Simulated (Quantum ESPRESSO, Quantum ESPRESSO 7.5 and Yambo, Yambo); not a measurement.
# Excitons of CuCl (Nantokite): kernels and approximations

Aim: follow the lowest exciton of CuCl (Nantokite) as the mesh is refined.

Method: PBE and many-body steps on it, plane waves, in Quantum ESPRESSO 7.5 and Yambo 5.3.0.

The database entry behind the starting cell differs from later determinations by our own check (0.1 to 0.3 % short, probably kX units), so it need not match the best structure at ambient conditions.

In doubt: a PseudoDojo file used here is known to give poor structures and forces, which bears on pressures, cells, forces and phonons.

## 1. The starting structure

The structure is cubic, space group F-43m (No. 216). The conventional cell has a = 5.406 Å, b = 5.406 Å, c = 5.406 Å, α = 90.00°, β = 90.00°, γ = 90.00°. Nearest to Cu lie 4 Cl at 2.34 Å. Nearest to Cl lie 4 Cu at 2.34 Å. Farther neighbours and most contacts between anions are not listed.

The cell and positions come from the Crystallography Open Database and are kept as given unless a step says otherwise.

## 2. Empty states on the mesh, 4×4×4 mesh, 102 bands

This step: Quantum ESPRESSO 7.5; DFT, PBE, plane waves, norm-conserving pseudopotentials.

The sums over transitions need many empty states on a uniform mesh; this step solves for them.

pw.in

```
&control
  calculation = 'nscf'
  prefix = 'x'
  outdir = 'o'
  pseudo_dir = 'pseudo'
/
&system
  ibrav = 0
  nat = 2
  ntyp = 2
  ecutwfc = 84.0
  nbnd = 102
  force_symmorphic = .true.
/
&electrons
  conv_thr = 1e-9
  electron_maxstep = 80
  diago_full_acc = .true.
  diago_thr_init = 5e-6
/
ATOMIC_SPECIES
  Cu 63.546 Cu.upf
  Cl 35.45 Cl.upf
CELL_PARAMETERS angstrom
  -0.0000000000 2.7028500000 2.7028500000
  2.7028500000 -0.0000000000 2.7028500000
  2.7028500000 2.7028500000 -0.0000000000
ATOMIC_POSITIONS crystal
  Cu 0.0000000000 0.0000000000 0.0000000000
  Cl 0.2500000000 0.2500000000 0.2500000000
K_POINTS automatic
  4 4 4 0 0 0
```

Run with:

```
$ OMP_NUM_THREADS=1 mpirun -n 4 pw.x -nk 4 -in pw.in > pw.out
```

Log:

```text
Program PWSCF v.7.5 starts

     This program is part of the open-source Quantum ESPRESSO suite
     for quantum simulation of materials; please cite
         "P. Giannozzi et al., J. Phys.:Condens. Matter 21 395502 (2009);
         "P. Giannozzi et al., J. Phys.:Condens. Matter 29 465901 (2017);
         "P. Giannozzi et al., J. Chem. Phys. 152 154105 (2020);
     in publications or presentations arising from this work. More details at

     Atomic positions and unit cell read from directory:
     o/x.save/

     Message from routine setup:
[...]
k =-0.3536-0.3536 0.3536 (  3444 PWs)   bands (ev):

[...]
80.6857  82.3855  83.5319  83.5319  85.1311  85.1311  86.9399  88.1521
    88.2928  88.2928  91.7610  93.5399  93.5399  94.9099  95.0255  96.4571
    96.8986  96.8986  97.8668  97.8668  99.5979 101.3743

          k = 0.3536 0.0000 0.0000 (  3479 PWs)   bands (ev):

     [... further k-points ...]

     highest occupied, lowest unoccupied level (ev):     7.6222    8.1554

     XML data file, pseudopotentials, collected wavefunctions

=------------------------------------------------------------------------------=
   JOB DONE.
=------------------------------------------------------------------------------=
```

Run time: 6.6 s. Hardware: 4 MPI ranks of Arm Neoverse V1, shared host; peak memory 0.32 GiB.

Numbers from this step:

```
gap                                                           : 0.5333 eV
k of the valence top                                          : 0, 0, 0
k of the conduction bottom                                    : 0, 0, 0
least direct gap                                              : 0.5333 eV
k points computed                                             : 8
lowest point of the top converged band, above the valence top : 88.9261 eV
```

On this mesh the gap is 0.533 eV.

The density comes from a self-consistent run that is not shown.

## 3. Conversion and set-up

This step: Yambo 5.3.0; conversion and set-up on PBE, plane waves, norm-conserving pseudopotentials.

The states are converted to the many-body program's format and the q mesh is built.

Run with:

```
$ (cd o/x.save; p2y > p2y.log; mv SAVE ../..); yambo > setup.log
```

Log:

```text
 Yambo, version 5.3.0

 [02] CORE Variables Setup
 =========================

  [02.01] Unit cells
  ==================

  Cell kind             :  FCC
  Atoms in the cell     :  Cu  Cl
  number of Cu atoms    :  1
  number of Cl atoms    :  1

  List of atomic masses
  Mass of Cu    :  63.54600
  Mass of Cl    :  35.45000

  List of atomic coordinates    : [cc]
  Cu1       :  0.000000  0.000000  0.000000  order 1
  Cl1       :  2.553823  2.553823  2.553823  order 2

  Alat factors          :  5.107646  5.107646  5.107646 [a.u.]
  Direct lattice volume :  266.4971 [a.u.]
[...]
==========================================

 IBZ Q-points                                      :   8
 BZ  Q-points                                      :   64

 K/Q-points units:
 rlu = crystal or reduced units; cc = cartesian coordinates; iku = interal k-units

 Q [1]          [rlu]:  0.000000  0.000000  0.000000
 Q [2]          [rlu]: -0.90400E-17 -0.90400E-17  0.25000
 Q [3]          [rlu]:  0.18080E-16  0.18080E-16 -0.50000
[...]
Q [7]          [rlu]:  0.95323E-17 -0.50000     -0.50000
 Q [8]          [rlu]:  0.250000 -0.500000 -0.250000

  [03.01] X indexes
  =================

   [03.01.01] Sigma indexes
   ========================

 [06] Game Over & Game summary
```

Hardware: 1 MPI rank.

## 4. Screening and self-energy, 4×4×4 mesh, 102 bands, screening to 163.3 eV

Now the one-shot GW correction: screening in the RPA, then the self-energy of the levels asked for.

This step: G0W0 on PBE, plane waves, norm-conserving pseudopotentials.

gw1.in

```
HF_and_locXC
gw0
dyson
ppa
em1d
rim_cut
RandQpts= 1000000
RandGvec= 1 RL
EXXRLvcs= 84 Ry
VXCRLvcs= 336 Ry
Chimod= "HARTREE"
% BndsRnXp
 1 | 102 |
%
NGsBlkXp= 12 Ry
% LongDrXp
 1 | 1 | 1 |
%
% GbndRnge
 1 | 102 |
%
DysSolver= "n"
ExtendOut
PPAPntXp= 27.21138 eV
% QPkrange
 1 | 1 | 12 | 15 |
%
```

Run with:

```
$ OMP_NUM_THREADS=1 mpirun -n 4 yambo -F gw1.in -J gw1 -C gw1 > gw1.log
```

Log:

```text
 Yambo, version 5.3.0

 [02] CORE Variables Setup
 =========================

  [... cell, symmetries and grids as in the set-up ...]

  [02.05] Energies & Occupations
  ==============================

  [X] === General ===
  [X] Electronic Temperature                        :  0.000000  0.000000 [eV K]
  [X] Bosonic    Temperature                        :  0.000000  0.000000 [eV K]
  [X] Finite Temperature mode                       : no
  [X] El. density                                   :  0.65838E+24 [cm-3]
[...]
Sx RL components                                 :   3527

   QP @ state[ 1 ] K range                          :  1  1
   QP @ state[ 1 ] b range                          :  12  15
   GF energies kind                                 : Perdew, Burke & Ernzerhof(X)+Perdew, Burke & Ernzerhof(C)
   GF WF`s kind                                     : Perdew, Burke & Ernzerhof(X)+Perdew, Burke & Ernzerhof(C)
   Xs energies kind                                 : Perdew, Burke & Ernzerhof(X)+Perdew, Burke & Ernzerhof(C)
   Xs WF`s kind                                     : Perdew, Burke & Ernzerhof(X)+Perdew, Burke & Ernzerhof(C)

 [11] Game Over & Game summary
```

Numbers from this step:

| Item | Value |
| --- | --- |
| G0W0 gap on the points computed | 1.174 eV |
| starting gap on the mesh | 0.5333 eV |
| k of the valence top | 0, 0, 0 |
| k of the conduction bottom | 0, 0, 0 |
| least direct G0W0 gap on the computed points | 1.174 eV |

The gap on the mesh goes from 0.53 eV to 1.17 eV, a correction of +0.64 eV.

The gap opens by 0.641 eV; the next steps shift the empty bands rigidly by 0.641 eV.

## 5. Empty states on the mesh, 4×4×4 mesh, 22 bands

This step: Quantum ESPRESSO 7.5; DFT, PBE, plane waves, norm-conserving pseudopotentials.

pw.in, as its differences from that of step 2:

```diff
@@ -11,3 +11,3 @@
   ecutwfc = 84.0
-  nbnd = 102
+  nbnd = 22
   force_symmorphic = .true.
```

Run with:

```
$ OMP_NUM_THREADS=1 mpirun -n 4 pw.x -nk 4 -in pw.in > pw.out
```

Log:

```text
[banner, memory and clock lines left out]
Program PWSCF v.7.5 starts

     Atomic positions and unit cell read from directory:
     o/x.save/

     Message from routine setup:
     using ibrav=0 with symmetry is DISCOURAGED, use correct ibrav instead

     G-vector sticks info

     bravais-lattice index     =            0
     lattice parameter (alat)  =       7.2233  a.u.
     unit-cell volume          =     266.4971 (a.u.)^3
     number of atoms/cell      =            2
     number of atomic types    =            2
     number of electrons       =        26.00
[...]
-103.4665 -60.9047 -60.9046 -60.9046  -9.2244   1.7264   2.6742   2.6742
     6.1186   6.1186   6.7823   7.3657   7.3657   9.8154  13.6261  14.7666
    14.7666  18.3634  18.3634  19.9395  23.8957  25.4791

          k =-0.3536-0.3536 0.3536 (  3444 PWs)   bands (ev):

  -103.4665 -60.9049 -60.9046 -60.9046  -8.9897   0.9608   2.6788   2.6788
     6.1994   6.1994   6.2552   7.0566   7.0566  10.4993  14.4252  14.6984
    14.6984  19.5762  20.2665  20.2665  21.9095  23.0354

          k = 0.3536 0.0000 0.0000 (  3479 PWs)   bands (ev):

     [... further k-points ...]

     highest occupied, lowest unoccupied level (ev):     7.6222    8.1554

     XML data file, pseudopotentials, collected wavefunctions
```

Wall time 1.9 s (4 MPI ranks); peak memory 0.05 GiB; 7.1 s of CPU time.

This step gave:

| Item | Value |
| --- | --- |
| gap | 0.5333 eV |
| k of the valence top | 0, 0, 0 |
| k of the conduction bottom | 0, 0, 0 |
| least direct gap | 0.5333 eV |
| k points computed | 8 |
| lowest point of the top converged band, above the valence top | 14.58 eV |

On this mesh the gap is 0.533 eV.

## 6. Conversion and set-up

This step: Yambo 5.3.0; conversion and set-up on PBE, plane waves, norm-conserving pseudopotentials.

Run with:

```
$ (cd o/x.save; p2y > p2y.log; mv SAVE ../..); yambo > setup.log
```

Log:

```text
 Yambo, version 5.3.0

 [02] CORE Variables Setup
 =========================

  [02.01] Unit cells
  ==================

  Cell kind             :  FCC
  Atoms in the cell     :  Cu  Cl
  number of Cu atoms    :  1
  number of Cl atoms    :  1

  List of atomic masses
  Mass of Cu    :  63.54600
  Mass of Cl    :  35.45000

  List of atomic coordinates    : [cc]
  Cu1       :  0.000000  0.000000  0.000000  order 1
  Cl1       :  2.553823  2.553823  2.553823  order 2

  Alat factors          :  5.107646  5.107646  5.107646 [a.u.]
  Direct lattice volume :  266.4971 [a.u.]
[...]
==========================================

 IBZ Q-points                                      :   8
 BZ  Q-points                                      :   64

 K/Q-points units:
 rlu = crystal or reduced units; cc = cartesian coordinates; iku = interal k-units

 Q [1]          [rlu]:  0.000000  0.000000  0.000000
 Q [2]          [rlu]: -0.90400E-17 -0.90400E-17  0.25000
 Q [3]          [rlu]:  0.18080E-16  0.18080E-16 -0.50000
[...]
Q [7]          [rlu]:  0.95323E-17 -0.50000     -0.50000
 Q [8]          [rlu]:  0.250000 -0.500000 -0.250000

  [03.01] X indexes
  =================

   [03.01.01] Sigma indexes
   ========================

 [06] Game Over & Game summary
```

Hardware: 1 MPI rank.

(Continued in part 2 of 4.)

[Paths, hosts, dates, memory and timing lines, banners, echoed tables and standing remarks are left out of the program output.]

[Logs are printed without paths, hosts, clocks, repeated set-up lines and the standing remarks that a program may print on its own settings, such as how far it seeks lower states.]

[Runs of the session that timed out or met a known fault of the program may be left out.]

[Hosts, paths, dates, database ids (printed as entryN), source tags and the programs' standing remarks are cut or masked in the printed files.]
